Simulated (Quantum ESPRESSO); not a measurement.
# CoTe2 (Mattagamite): spin-resolved density of states

Where do the states of the two spins of CoTe2 (Mattagamite) lie?

Main program and level: Quantum ESPRESSO 7.5; PBE with U = 3.5 eV on Co d (ortho-atomic projectors); plane waves with GBRV 1.5 PBE potentials, no spin-orbit coupling.

The database entry behind the starting cell is an old determination (1938), so it need not match the best structure at ambient conditions.

### Step 1. The structure

Symmetry: Pnnm, No. 58, orthorhombic system. Conventional cell: a = 5.301 Å, b = 6.298 Å, c = 3.882 Å, α = 90.00°, β = 90.00°, γ = 90.00°. Nearest to Co lie 6 Te at 2.55 to 2.60 Å. Nearest to Te lie 3 Co at 2.55 to 2.60 Å and 1 Te at 2.92 Å. Farther neighbours and most contacts between anions are not listed.

The cell comes from the Crystallography Open Database.

### Step 2. Ground-state run

This state came out lowest in a comparison of starts that is told elsewhere.

Contents of pw.in:

```
&CONTROL
  calculation = 'scf'
  prefix = 'pwscf'
  outdir = './tmp'
  pseudo_dir = './pseudo'
  disk_io = 'low'
  tprnfor = .true.
  tstress = .true.
/
&SYSTEM
  ibrav = 0
  celldm(1) = 8
  nat = 6
  ntyp = 2
  ecutwfc = 40
  ecutrho = 280
  nbnd = 46
  occupations = 'smearing'
  smearing = 'fd'
  degauss = 0.00734986
  nspin = 2
  starting_magnetization(1) = 0.1765
  starting_magnetization(2) = 0
/
&ELECTRONS
  conv_thr = 1.2d-08
  electron_maxstep = 150
  mixing_beta = 0.3
/
ATOMIC_SPECIES
Co     58.9332 co_pbe_v1.2.uspp.F.UPF
Te    127.6000 te_pbe_v1.uspp.F.UPF
CELL_PARAMETERS alat
   1.2521797733302    0.0000000000000    0.0000000000000
   0.0000000000000    1.4876868916116    0.0000000000000
   0.0000000000000    0.0000000000000    0.9169896019747
ATOMIC_POSITIONS crystal
Co      0.0000000000    0.0000000000    0.0000000000
Co      0.5000000000    0.5000000000    0.5000000000
Te      0.2200000000    0.3600000000    0.0000000000
Te      0.2800000000    0.8600000000    0.5000000000
Te      0.7800000000    0.6400000000    0.0000000000
Te      0.7200000000    0.1400000000    0.5000000000
K_POINTS automatic
4 4 6 0 0 0
HUBBARD {ortho-atomic}
U Co-3d 3.5000
```

Run with:

```bash
OMP_NUM_THREADS=1 mpirun -n 4 pw.x -nk 4 -in pw.in > pw.out
```

The log of the run:

```text
Program PWSCF v.7.5 starts

     Message from routine setup:
     using ibrav=0 with symmetry is DISCOURAGED, use correct ibrav instead

     K-points division:     npool     =       4
     Subspace diagonalization in iterative solution of the eigenvalue problem:

     bravais-lattice index     =            0
     lattice parameter (alat)  =       8.0000  a.u.
     unit-cell volume          =     874.6063 (a.u.)^3
     number of atoms/cell      =            6
     number of atomic types    =            2
     number of electrons       =        58.00
     number of Kohn-Sham states=           46
     kinetic-energy cutoff     =      40.0000  Ry
     charge density cutoff     =     280.0000  Ry
     scf convergence threshold =      1.2E-08
     mixing beta               =       0.3000
     number of iterations used =            8  plain     mixing
     Exchange-correlation= SLA  PW   PBE  PBE
                           (   1   4   3   4   0   0   0)
     Hubbard projectors: ortho-atomic
     Hubbard parameters of DFT+U (Dudarev formulation) in eV:
     U(Co-3d) =  3.5000

     Internal variables: lda_plus_u =T, lda_plus_u_kind = 0

     Internal variables: orbital_resolved =F, hub_pot_fix =F, apply_U = F

     celldm(1)=   8.000000  celldm(2)=   0.000000  celldm(3)=   0.000000
     celldm(4)=   0.000000  celldm(5)=   0.000000  celldm(6)=   0.000000

     crystal axes: (cart. coord. in units of alat)
               a(1) = (   1.252180   0.000000   0.000000 )
               a(2) = (   0.000000   1.487687   0.000000 )
               a(3) = (   0.000000   0.000000   0.916990 )

     reciprocal axes: (cart. coord. in units 2 pi/alat)
               b(1) = (  0.798607  0.000000  0.000000 )
               b(2) = (  0.000000  0.672184  0.000000 )
               b(3) = (  0.000000  0.000000  1.090525 )

     PseudoPot. # 1 for Co read from file:
     co_pbe_v1.2.uspp.F.UPF
     Pseudo is Ultrasoft + core correction, Zval = 17.0

     PseudoPot. # 2 for Te read from file:
     te_pbe_v1.uspp.F.UPF
     Pseudo is Ultrasoft + core correction, Zval =  6.0

     atomic species   valence    mass     pseudopotential
     Co               17.00    58.93320     Co( 1.00)
     Te                6.00   127.60000     Te( 1.00)

     Starting magnetic structure
     atomic species   magnetization
     Co              0.176
     Te              0.000

      8 Sym. Ops., with inversion, found ( 4 have fractional translation)

   Cartesian axes

     site n.     atom                  positions (alat units)
         1        Co     tau(   1) = (   0.0000000   0.0000000   0.0000000  )
         2        Co     tau(   2) = (   0.6260899   0.7438434   0.4584948  )
         3        Te     tau(   3) = (   0.2754796   0.5355673   0.0000000  )
         4        Te     tau(   4) = (   0.3506103   1.2794107   0.4584948  )
         5        Te     tau(   5) = (   0.9767002   0.9521196   0.0000000  )
         6        Te     tau(   6) = (   0.9015694   0.2082762   0.4584948  )

     number of k points=    36  Fermi-Dirac smearing, width (Ry)=  0.0073
                       cart. coord. in units 2pi/alat
        k(    1) = (   0.0000000   0.0000000   0.0000000), wk =   0.0104167
        k(    2) = (   0.0000000   0.0000000   0.1817542), wk =   0.0208333
        k(    3) = (   0.0000000   0.0000000   0.3635083), wk =   0.0208333
        k(    4) = (   0.0000000   0.0000000  -0.5452625), wk =   0.0104167
        k(    5) = (   0.0000000   0.1680461   0.0000000), wk =   0.0208333
        [... 31 further k-points ...]

     Dense  grid:    69181 G-vectors     FFT dimensions: (  54,  64,  40)

     Smooth grid:    29823 G-vectors     FFT dimensions: (  48,  48,  30)

     Check: negative core charge=   -0.000006
     Generating pointlists ...
     new r_m :   0.2484 (alat units)  1.9875 (a.u.) for type    1
     new r_m :   0.2484 (alat units)  1.9875 (a.u.) for type    2

     Initial potential from superposition of free atoms

     starting charge      55.9991, renormalised to      58.0000

     STARTING HUBBARD OCCUPATIONS:

     =================== HUBBARD OCCUPATIONS ===================
     ------------------------ ATOM    1 ------------------------
     Tr[ns(  1)] (up, down, total) =   5.00000  2.00000  7.00000
     Atomic magnetic moment for atom   1 =   3.00000
     [... lines left out ...]
     ------------------------ ATOM    2 ------------------------
     Tr[ns(  2)] (up, down, total) =   5.00000  2.00000  7.00000
     Atomic magnetic moment for atom   2 =   3.00000
     [... lines left out ...]
     Number of occupied Hubbard levels =   14.0000

     Atomic wfc used for Hubbard projectors are orthogonalized

     Starting wfcs are   42 randomized atomic wfcs +    4 random wfcs

     Self-consistent Calculation

     iteration #  1     ecut=    40.00 Ry     beta= 0.30
     Davidson diagonalization with overlap
     ethr =  1.00E-02,  avg # of iterations =  6.3

     =================== HUBBARD OCCUPATIONS ===================
     ------------------------ ATOM    1 ------------------------
     Tr[ns(  1)] (up, down, total) =   4.38417  0.61452  4.99869
     Atomic magnetic moment for atom   1 =   3.76965
     [... lines left out ...]
     ------------------------ ATOM    2 ------------------------
     Tr[ns(  2)] (up, down, total) =   4.38417  0.61452  4.99869
     Atomic magnetic moment for atom   2 =   3.76965
     [... lines left out ...]
     Number of occupied Hubbard levels =    9.9974

     total energy              =    -697.23229628 Ry
     estimated scf accuracy    <      15.07929761 Ry

     total magnetization       =     7.90 Bohr mag/cell
     absolute magnetization    =     7.96 Bohr mag/cell

     iteration #  2     ecut=    40.00 Ry     beta= 0.30
     Davidson diagonalization with overlap
     ethr =  1.00E-02,  avg # of iterations =  2.8

     total energy              =    -701.29668974 Ry
     estimated scf accuracy    <      23.76661165 Ry

     total magnetization       =     0.46 Bohr mag/cell
     absolute magnetization    =     0.48 Bohr mag/cell

     [... further iterations left out ...]

     iteration # 20     ecut=    40.00 Ry     beta= 0.30
     Davidson diagonalization with overlap
     ethr =  5.40E-11,  avg # of iterations =  1.7

     total energy              =    -702.72280752 Ry
     estimated scf accuracy    <       0.00000001 Ry

     total magnetization       =     2.01 Bohr mag/cell
     absolute magnetization    =     3.26 Bohr mag/cell

     iteration # 21     ecut=    40.00 Ry     beta= 0.30
     Davidson diagonalization with overlap
     ethr =  2.09E-11,  avg # of iterations =  1.6

     Magnetic moment per site  (integrated on atomic sphere of radius R)
     atom   1 (R=0.248)  charge= 15.7868  magn=  1.2823
     atom   2 (R=0.248)  charge= 15.7868  magn=  1.2823
     atom   3 (R=0.248)  charge=  2.7227  magn= -0.0665
     atom   4 (R=0.248)  charge=  2.7227  magn= -0.0665
     atom   5 (R=0.248)  charge=  2.7227  magn= -0.0665
     atom   6 (R=0.248)  charge=  2.7227  magn= -0.0665

     End of self-consistent calculation

     =================== HUBBARD OCCUPATIONS ===================
     ------------------------ ATOM    1 ------------------------
     Tr[ns(  1)] (up, down, total) =   4.60960  3.32589  7.93549
     Atomic magnetic moment for atom   1 =   1.28371
     [... lines left out ...]
     ------------------------ ATOM    2 ------------------------
     Tr[ns(  2)] (up, down, total) =   4.60960  3.32589  7.93549
     Atomic magnetic moment for atom   2 =   1.28371
     [... lines left out ...]
     Number of occupied Hubbard levels =   15.8710

     [... lines left out ...]
     the Fermi energy is    10.4767 ev

!    total energy              =    -702.72280754 Ry
     estimated scf accuracy    <          4.3E-09 Ry
     smearing contrib. (-TS)   =      -0.00441235 Ry
     internal energy E=F+TS    =    -702.71839519 Ry

     The total energy is F=E-TS. E is the sum of the following terms:
     one-electron contribution =    -538.17551252 Ry
     hartree contribution      =     296.76853150 Ry
     xc contribution           =    -123.63353441 Ry
     ewald contribution        =    -337.92943714 Ry
     Hubbard energy            =       0.25155738 Ry

     total magnetization       =     2.01 Bohr mag/cell
     absolute magnetization    =     3.26 Bohr mag/cell

     convergence has been achieved in  21 iterations

     Forces acting on atoms (cartesian axes, Ry/au):

     atom    1 type  1   force =     0.00000000    0.00000000   -0.00000000
     atom    2 type  1   force =     0.00000000    0.00000000   -0.00000000
     atom    3 type  2   force =    -0.00788386    0.01184799    0.00000000
     atom    4 type  2   force =     0.00788386    0.01184799   -0.00000000
     atom    5 type  2   force =     0.00788386   -0.01184799    0.00000000
     atom    6 type  2   force =    -0.00788386   -0.01184799    0.00000000

     Total force =     0.028463     Total SCF correction =     0.000017

     Computing stress (Cartesian axis) and pressure

          total   stress  (Ry/bohr**3)                   (kbar)     P=       65.15
   0.00034966   0.00000000   0.00000000           51.44        0.00        0.00
   0.00000000   0.00049324   0.00000000            0.00       72.56        0.00
   0.00000000   0.00000000   0.00048565            0.00        0.00       71.44

=------------------------------------------------------------------------------=
   JOB DONE.
=------------------------------------------------------------------------------=
```

The job ended after 2 min (4 MPI ranks of Arm Neoverse V2, shared host; peak memory 0.83 GiB; 8.1 min of CPU time).

Spin moment in the atom's sphere by atom:

| atom | spin moment in the atom's sphere (μB) |
| --- | --- |
| Co1 | 1.28 |
| Co2 | 1.28 |
| Te3 | -0.07 |
| Te4 | -0.07 |
| Te5 | -0.07 |
| Te6 | -0.07 |

Numbers from this step:

- smearing term TS: 0.06003 eV
- pressure: 6.514 GPa
- magnetization: 2.011 μB
- absolute magnetization: 3.261 μB
- final state: ferromagnetic

### Step 3. Projected density of states

Contents of projwfc.in:

```
&PROJWFC
  prefix = 'pwscf'
  outdir = './tmp'
  filpdos = 'pdos'
  ngauss = 0
  degauss = 0.01
  DeltaE = 0.05
  Emin = 1.48
  Emax = 15.48
/
```

Run with:

```bash
OMP_NUM_THREADS=1 mpirun -n 4 projwfc.x -nk 4 -in projwfc.in > projwfc.out
```

The log of the run:

```text
[banner, memory and clock lines left out]
Program PROJWFC v.7.5 starts

     [... lines left out ...]
     IMPORTANT: XC functional enforced from input :
     Exchange-correlation= PBE
                           (   1   4   3   4   0   0   0)
     Any further DFT definition will be discarded
     Please, verify this is what you really want

     G-vector sticks info

     Check: negative core charge=   -0.000006

     Gaussian broadening (read from input): ngauss,degauss=   0    0.010000

     Calling projwave ....

  Problem Sizes
  natomwfc =           42
  nbnd     =           46
  nkstot   =           72
  npwx     =         3756
  nkb      =           88

     Atomic states used for projection
     (read from pseudopotential files):

     state #   1: atom   1 (Co ), wfc  1 (l=0 m= 1)
     state #   2: atom   1 (Co ), wfc  2 (l=1 m= 1)
     state #   3: atom   1 (Co ), wfc  2 (l=1 m= 2)
     state #   4: atom   1 (Co ), wfc  2 (l=1 m= 3)
     state #   5: atom   1 (Co ), wfc  3 (l=2 m= 1)
     state #   6: atom   1 (Co ), wfc  3 (l=2 m= 2)
     state #   7: atom   1 (Co ), wfc  3 (l=2 m= 3)
     state #   8: atom   1 (Co ), wfc  3 (l=2 m= 4)
     state #   9: atom   1 (Co ), wfc  3 (l=2 m= 5)
     state #  10: atom   1 (Co ), wfc  4 (l=0 m= 1)
     state #  11: atom   1 (Co ), wfc  5 (l=1 m= 1)
     state #  12: atom   1 (Co ), wfc  5 (l=1 m= 2)
     state #  13: atom   1 (Co ), wfc  5 (l=1 m= 3)
     state #  14: atom   2 (Co ), wfc  1 (l=0 m= 1)
     state #  15: atom   2 (Co ), wfc  2 (l=1 m= 1)
     state #  16: atom   2 (Co ), wfc  2 (l=1 m= 2)
     state #  17: atom   2 (Co ), wfc  2 (l=1 m= 3)
     state #  18: atom   2 (Co ), wfc  3 (l=2 m= 1)
     state #  19: atom   2 (Co ), wfc  3 (l=2 m= 2)
     state #  20: atom   2 (Co ), wfc  3 (l=2 m= 3)
     state #  21: atom   2 (Co ), wfc  3 (l=2 m= 4)
     state #  22: atom   2 (Co ), wfc  3 (l=2 m= 5)
     state #  23: atom   2 (Co ), wfc  4 (l=0 m= 1)
     state #  24: atom   2 (Co ), wfc  5 (l=1 m= 1)
     state #  25: atom   2 (Co ), wfc  5 (l=1 m= 2)
     state #  26: atom   2 (Co ), wfc  5 (l=1 m= 3)
     state #  27: atom   3 (Te ), wfc  1 (l=0 m= 1)
     state #  28: atom   3 (Te ), wfc  2 (l=1 m= 1)
     state #  29: atom   3 (Te ), wfc  2 (l=1 m= 2)
     state #  30: atom   3 (Te ), wfc  2 (l=1 m= 3)
     state #  31: atom   4 (Te ), wfc  1 (l=0 m= 1)
     state #  32: atom   4 (Te ), wfc  2 (l=1 m= 1)
     state #  33: atom   4 (Te ), wfc  2 (l=1 m= 2)
     state #  34: atom   4 (Te ), wfc  2 (l=1 m= 3)
     state #  35: atom   5 (Te ), wfc  1 (l=0 m= 1)
     state #  36: atom   5 (Te ), wfc  2 (l=1 m= 1)
     state #  37: atom   5 (Te ), wfc  2 (l=1 m= 2)
     state #  38: atom   5 (Te ), wfc  2 (l=1 m= 3)
     state #  39: atom   6 (Te ), wfc  1 (l=0 m= 1)
     state #  40: atom   6 (Te ), wfc  2 (l=1 m= 1)
     state #  41: atom   6 (Te ), wfc  2 (l=1 m= 2)
     state #  42: atom   6 (Te ), wfc  2 (l=1 m= 3)

 [... projections of the bands left out ...]

Lowdin Charges:

     Atom #   1: total charge =  18.2281, s =  2.5927, p =  7.6999, d =  7.9355,
                 spin up      =   9.7601, s =  1.3014,
                 spin up      =   9.7601, p =  3.8491, pz=  1.2802, px=  1.2790, py=  1.2900,
                 spin up      =   9.7601, d =  4.6096, dz2=  0.9310, dxz=  0.8963, dyz=  0.9345, dx2-y2=  0.9327, dxy=  0.9150,
                 spin down    =   8.4680, s =  1.2913,
                 spin down    =   8.4680, p =  3.8508, pz=  1.2774, px=  1.2832, py=  1.2902,
                 spin down    =   8.4680, d =  3.3259, dz2=  0.8116, dxz=  0.4033, dyz=  0.7617, dx2-y2=  0.7518, dxy=  0.5975,
                 polarization =   1.2922, s =  0.0101, p = -0.0016, d =  1.2837,
     Atom #   2: total charge =  18.2281, s =  2.5927, p =  7.6999, d =  7.9355,
                 spin up      =   9.7601, s =  1.3014,
                 spin up      =   9.7601, p =  3.8491, pz=  1.2802, px=  1.2790, py=  1.2900,
                 spin up      =   9.7601, d =  4.6096, dz2=  0.9310, dxz=  0.8963, dyz=  0.9345, dx2-y2=  0.9327, dxy=  0.9150,
                 spin down    =   8.4680, s =  1.2913,
                 spin down    =   8.4680, p =  3.8508, pz=  1.2774, px=  1.2832, py=  1.2902,
                 spin down    =   8.4680, d =  3.3259, dz2=  0.8116, dxz=  0.4033, dyz=  0.7617, dx2-y2=  0.7518, dxy=  0.5975,
                 polarization =   1.2922, s =  0.0101, p = -0.0016, d =  1.2837,
     Atom #   3: total charge =   5.2908, s =  1.6099, p =  3.6810, d =  0.0000,
                 spin up      =   2.5791, s =  0.8165,
                 spin up      =   2.5791, p =  1.7626, pz=  0.6225, px=  0.5584, py=  0.5817,
                 spin up      =   2.5791, d =  0.0000, dz2=  0.0000, dxz=  0.0000, dyz=  0.0000, dx2-y2=  0.0000, dxy=  0.0000,
                 spin down    =   2.7117, s =  0.7933,
                 spin down    =   2.7117, p =  1.9183, pz=  0.7060, px=  0.5910, py=  0.6214,
                 spin down    =   2.7117, d =  0.0000, dz2=  0.0000, dxz=  0.0000, dyz=  0.0000, dx2-y2=  0.0000, dxy=  0.0000,
                 polarization =  -0.1325, s =  0.0232, p = -0.1557, d =  0.0000,
     Atom #   4: total charge =   5.2908, s =  1.6099, p =  3.6810, d =  0.0000,
                 spin up      =   2.5791, s =  0.8165,
                 spin up      =   2.5791, p =  1.7626, pz=  0.6225, px=  0.5584, py=  0.5817,
                 spin up      =   2.5791, d =  0.0000, dz2=  0.0000, dxz=  0.0000, dyz=  0.0000, dx2-y2=  0.0000, dxy=  0.0000,
                 spin down    =   2.7117, s =  0.7933,
                 spin down    =   2.7117, p =  1.9183, pz=  0.7060, px=  0.5910, py=  0.6214,
                 spin down    =   2.7117, d =  0.0000, dz2=  0.0000, dxz=  0.0000, dyz=  0.0000, dx2-y2=  0.0000, dxy=  0.0000,
                 polarization =  -0.1325, s =  0.0232, p = -0.1557, d =  0.0000,
     Atom #   5: total charge =   5.2908, s =  1.6099, p =  3.6810, d =  0.0000,
                 spin up      =   2.5791, s =  0.8165,
                 spin up      =   2.5791, p =  1.7626, pz=  0.6225, px=  0.5584, py=  0.5817,
                 spin up      =   2.5791, d =  0.0000, dz2=  0.0000, dxz=  0.0000, dyz=  0.0000, dx2-y2=  0.0000, dxy=  0.0000,
                 spin down    =   2.7117, s =  0.7933,
                 spin down    =   2.7117, p =  1.9183, pz=  0.7060, px=  0.5910, py=  0.6214,
                 spin down    =   2.7117, d =  0.0000, dz2=  0.0000, dxz=  0.0000, dyz=  0.0000, dx2-y2=  0.0000, dxy=  0.0000,
                 polarization =  -0.1325, s =  0.0232, p = -0.1557, d =  0.0000,
     Atom #   6: total charge =   5.2908, s =  1.6099, p =  3.6810, d =  0.0000,
                 spin up      =   2.5791, s =  0.8165,
                 spin up      =   2.5791, p =  1.7626, pz=  0.6225, px=  0.5584, py=  0.5817,
                 spin up      =   2.5791, d =  0.0000, dz2=  0.0000, dxz=  0.0000, dyz=  0.0000, dx2-y2=  0.0000, dxy=  0.0000,
                 spin down    =   2.7117, s =  0.7933,
                 spin down    =   2.7117, p =  1.9183, pz=  0.7060, px=  0.5910, py=  0.6214,
                 spin down    =   2.7117, d =  0.0000, dz2=  0.0000, dxz=  0.0000, dyz=  0.0000, dx2-y2=  0.0000, dxy=  0.0000,
                 polarization =  -0.1325, s =  0.0232, p = -0.1557, d =  0.0000,
     Spilling Parameter:   0.0066
```

It took 2.2 s on 4 MPI ranks; peak memory 0.3 GiB; 9 s of CPU time.

The density of states has structure finer than the step of the table below, so its rows give means over 0.5 eV, whole bins alone (the curve runs from -9.00 to 5.05 eV). Peaks (eV: height): up -5.85: 2.76, -4.25: 4.88, -3.35: 7.22, 1.70: 2.66; down -5.95: 2.41, -1.50: 7.16, 0.90: 3.79, 2.00: 3.41; Co1 d up -4.25: 1.47, -3.30: 2.96; Co1 d down -1.85: 2.4, 0.90: 0.592, 2.00: 1.12; Te3 p up -5.85: 0.469, -4.30: 0.428, 1.10: 0.458, 1.70: 0.527.

Gaussian broadening of 0.136 eV on the SCF mesh. Table of density of states by energy, zero at the Fermi level; means over each step; values in states/eV/cell:

| energy (eV) | up | down | Co1 d up | Co1 d down | Te3 p up | Te3 p down |
| --- | --- | --- | --- | --- | --- | --- |
| -7.5 | 0 | 0 | 0 | 0 | 0 | 0 |
| -7.0 | 0.0244 | 0.0220 | 9.5e-4 | 5.4e-4 | 0.00465 | 0.00429 |
| -6.5 | 0.709 | 0.641 | 0.0264 | 0.0130 | 0.130 | 0.122 |
| -6.0 | 2.51 | 2.07 | 0.154 | 0.0524 | 0.434 | 0.382 |
| -5.5 | 1.81 | 1.61 | 0.180 | 0.0616 | 0.289 | 0.292 |
| -5.0 | 1.75 | 1.49 | 0.277 | 0.0746 | 0.242 | 0.267 |
| -4.5 | 3.23 | 1.33 | 0.815 | 0.0692 | 0.335 | 0.234 |
| -4.0 | 4.00 | 1.73 | 1.12 | 0.131 | 0.351 | 0.286 |
| -3.5 | 5.40 | 1.96 | 1.97 | 0.196 | 0.265 | 0.304 |
| -3.0 | 6.05 | 3.24 | 2.42 | 0.528 | 0.193 | 0.442 |
| -2.5 | 3.92 | 3.92 | 1.11 | 0.957 | 0.305 | 0.404 |
| -2.0 | 1.54 | 6.21 | 0.231 | 2.13 | 0.203 | 0.371 |
| -1.5 | 1.37 | 6.00 | 0.261 | 2.00 | 0.154 | 0.404 |
| -1.0 | 1.19 | 1.48 | 0.220 | 0.369 | 0.136 | 0.145 |
| -0.5 | 1.61 | 0.238 | 0.242 | 0.0248 | 0.215 | 0.0376 |
| 0.0 | 1.76 | 0.0465 | 0.215 | 0.00149 | 0.265 | 0.00891 |
| 0.5 | 1.74 | 0.823 | 0.170 | 0.113 | 0.296 | 0.126 |
| 1.0 | 1.81 | 2.70 | 0.131 | 0.425 | 0.339 | 0.385 |
| 1.5 | 2.16 | 1.22 | 0.142 | 0.369 | 0.420 | 0.0879 |
| 2.0 | 1.26 | 2.72 | 0.0694 | 0.896 | 0.263 | 0.161 |
| 2.5 | 0.147 | 2.60 | 0.00386 | 0.710 | 0.0328 | 0.221 |
| 3.0 | 0.126 | 1.87 | 0.00171 | 0.444 | 0.00715 | 0.195 |
| 3.5 | 0.364 | 0.391 | 0.00514 | 0.0419 | 0.0154 | 0.0245 |
| 4.0 | 0.917 | 0.825 | 0.00800 | 0.0178 | 0.0401 | 0.0344 |
| 4.5 | 1.15 | 1.03 | 0.0112 | 0.0202 | 0.0465 | 0.0410 |

### Step 4. What came out

| Item | Value |
| --- | --- |
| state | ferromagnetic |
| largest moment in a sphere | 1.28 μB |

The most distinct maxima of the density of states (up) lie at -5.85, -4.25, -3.35, -0.60 and 1.70 eV, the highest at -3.35 eV. These are Kohn–Sham states without spin–orbit coupling, on the mesh of the self-consistent run. Energies are free energies at an electronic temperature of 1160 K, which lowers moments and differences where the moments are itinerant.

[Logs and program files are shortened in this print: banners, set-up blocks, solver, clock and traceback lines can be left out without a mark of their own.]

[Logs are printed without paths, hosts, clocks, repeated set-up lines and the standing remarks that a program may print on its own settings, such as how far it seeks lower states.]

[Hosts, paths, dates, database ids (printed as entryN), source tags and the programs' standing remarks are cut or masked in the printed files.]

[Where a cell is said to come from a database of computed structures, the database is the Materials Project.]
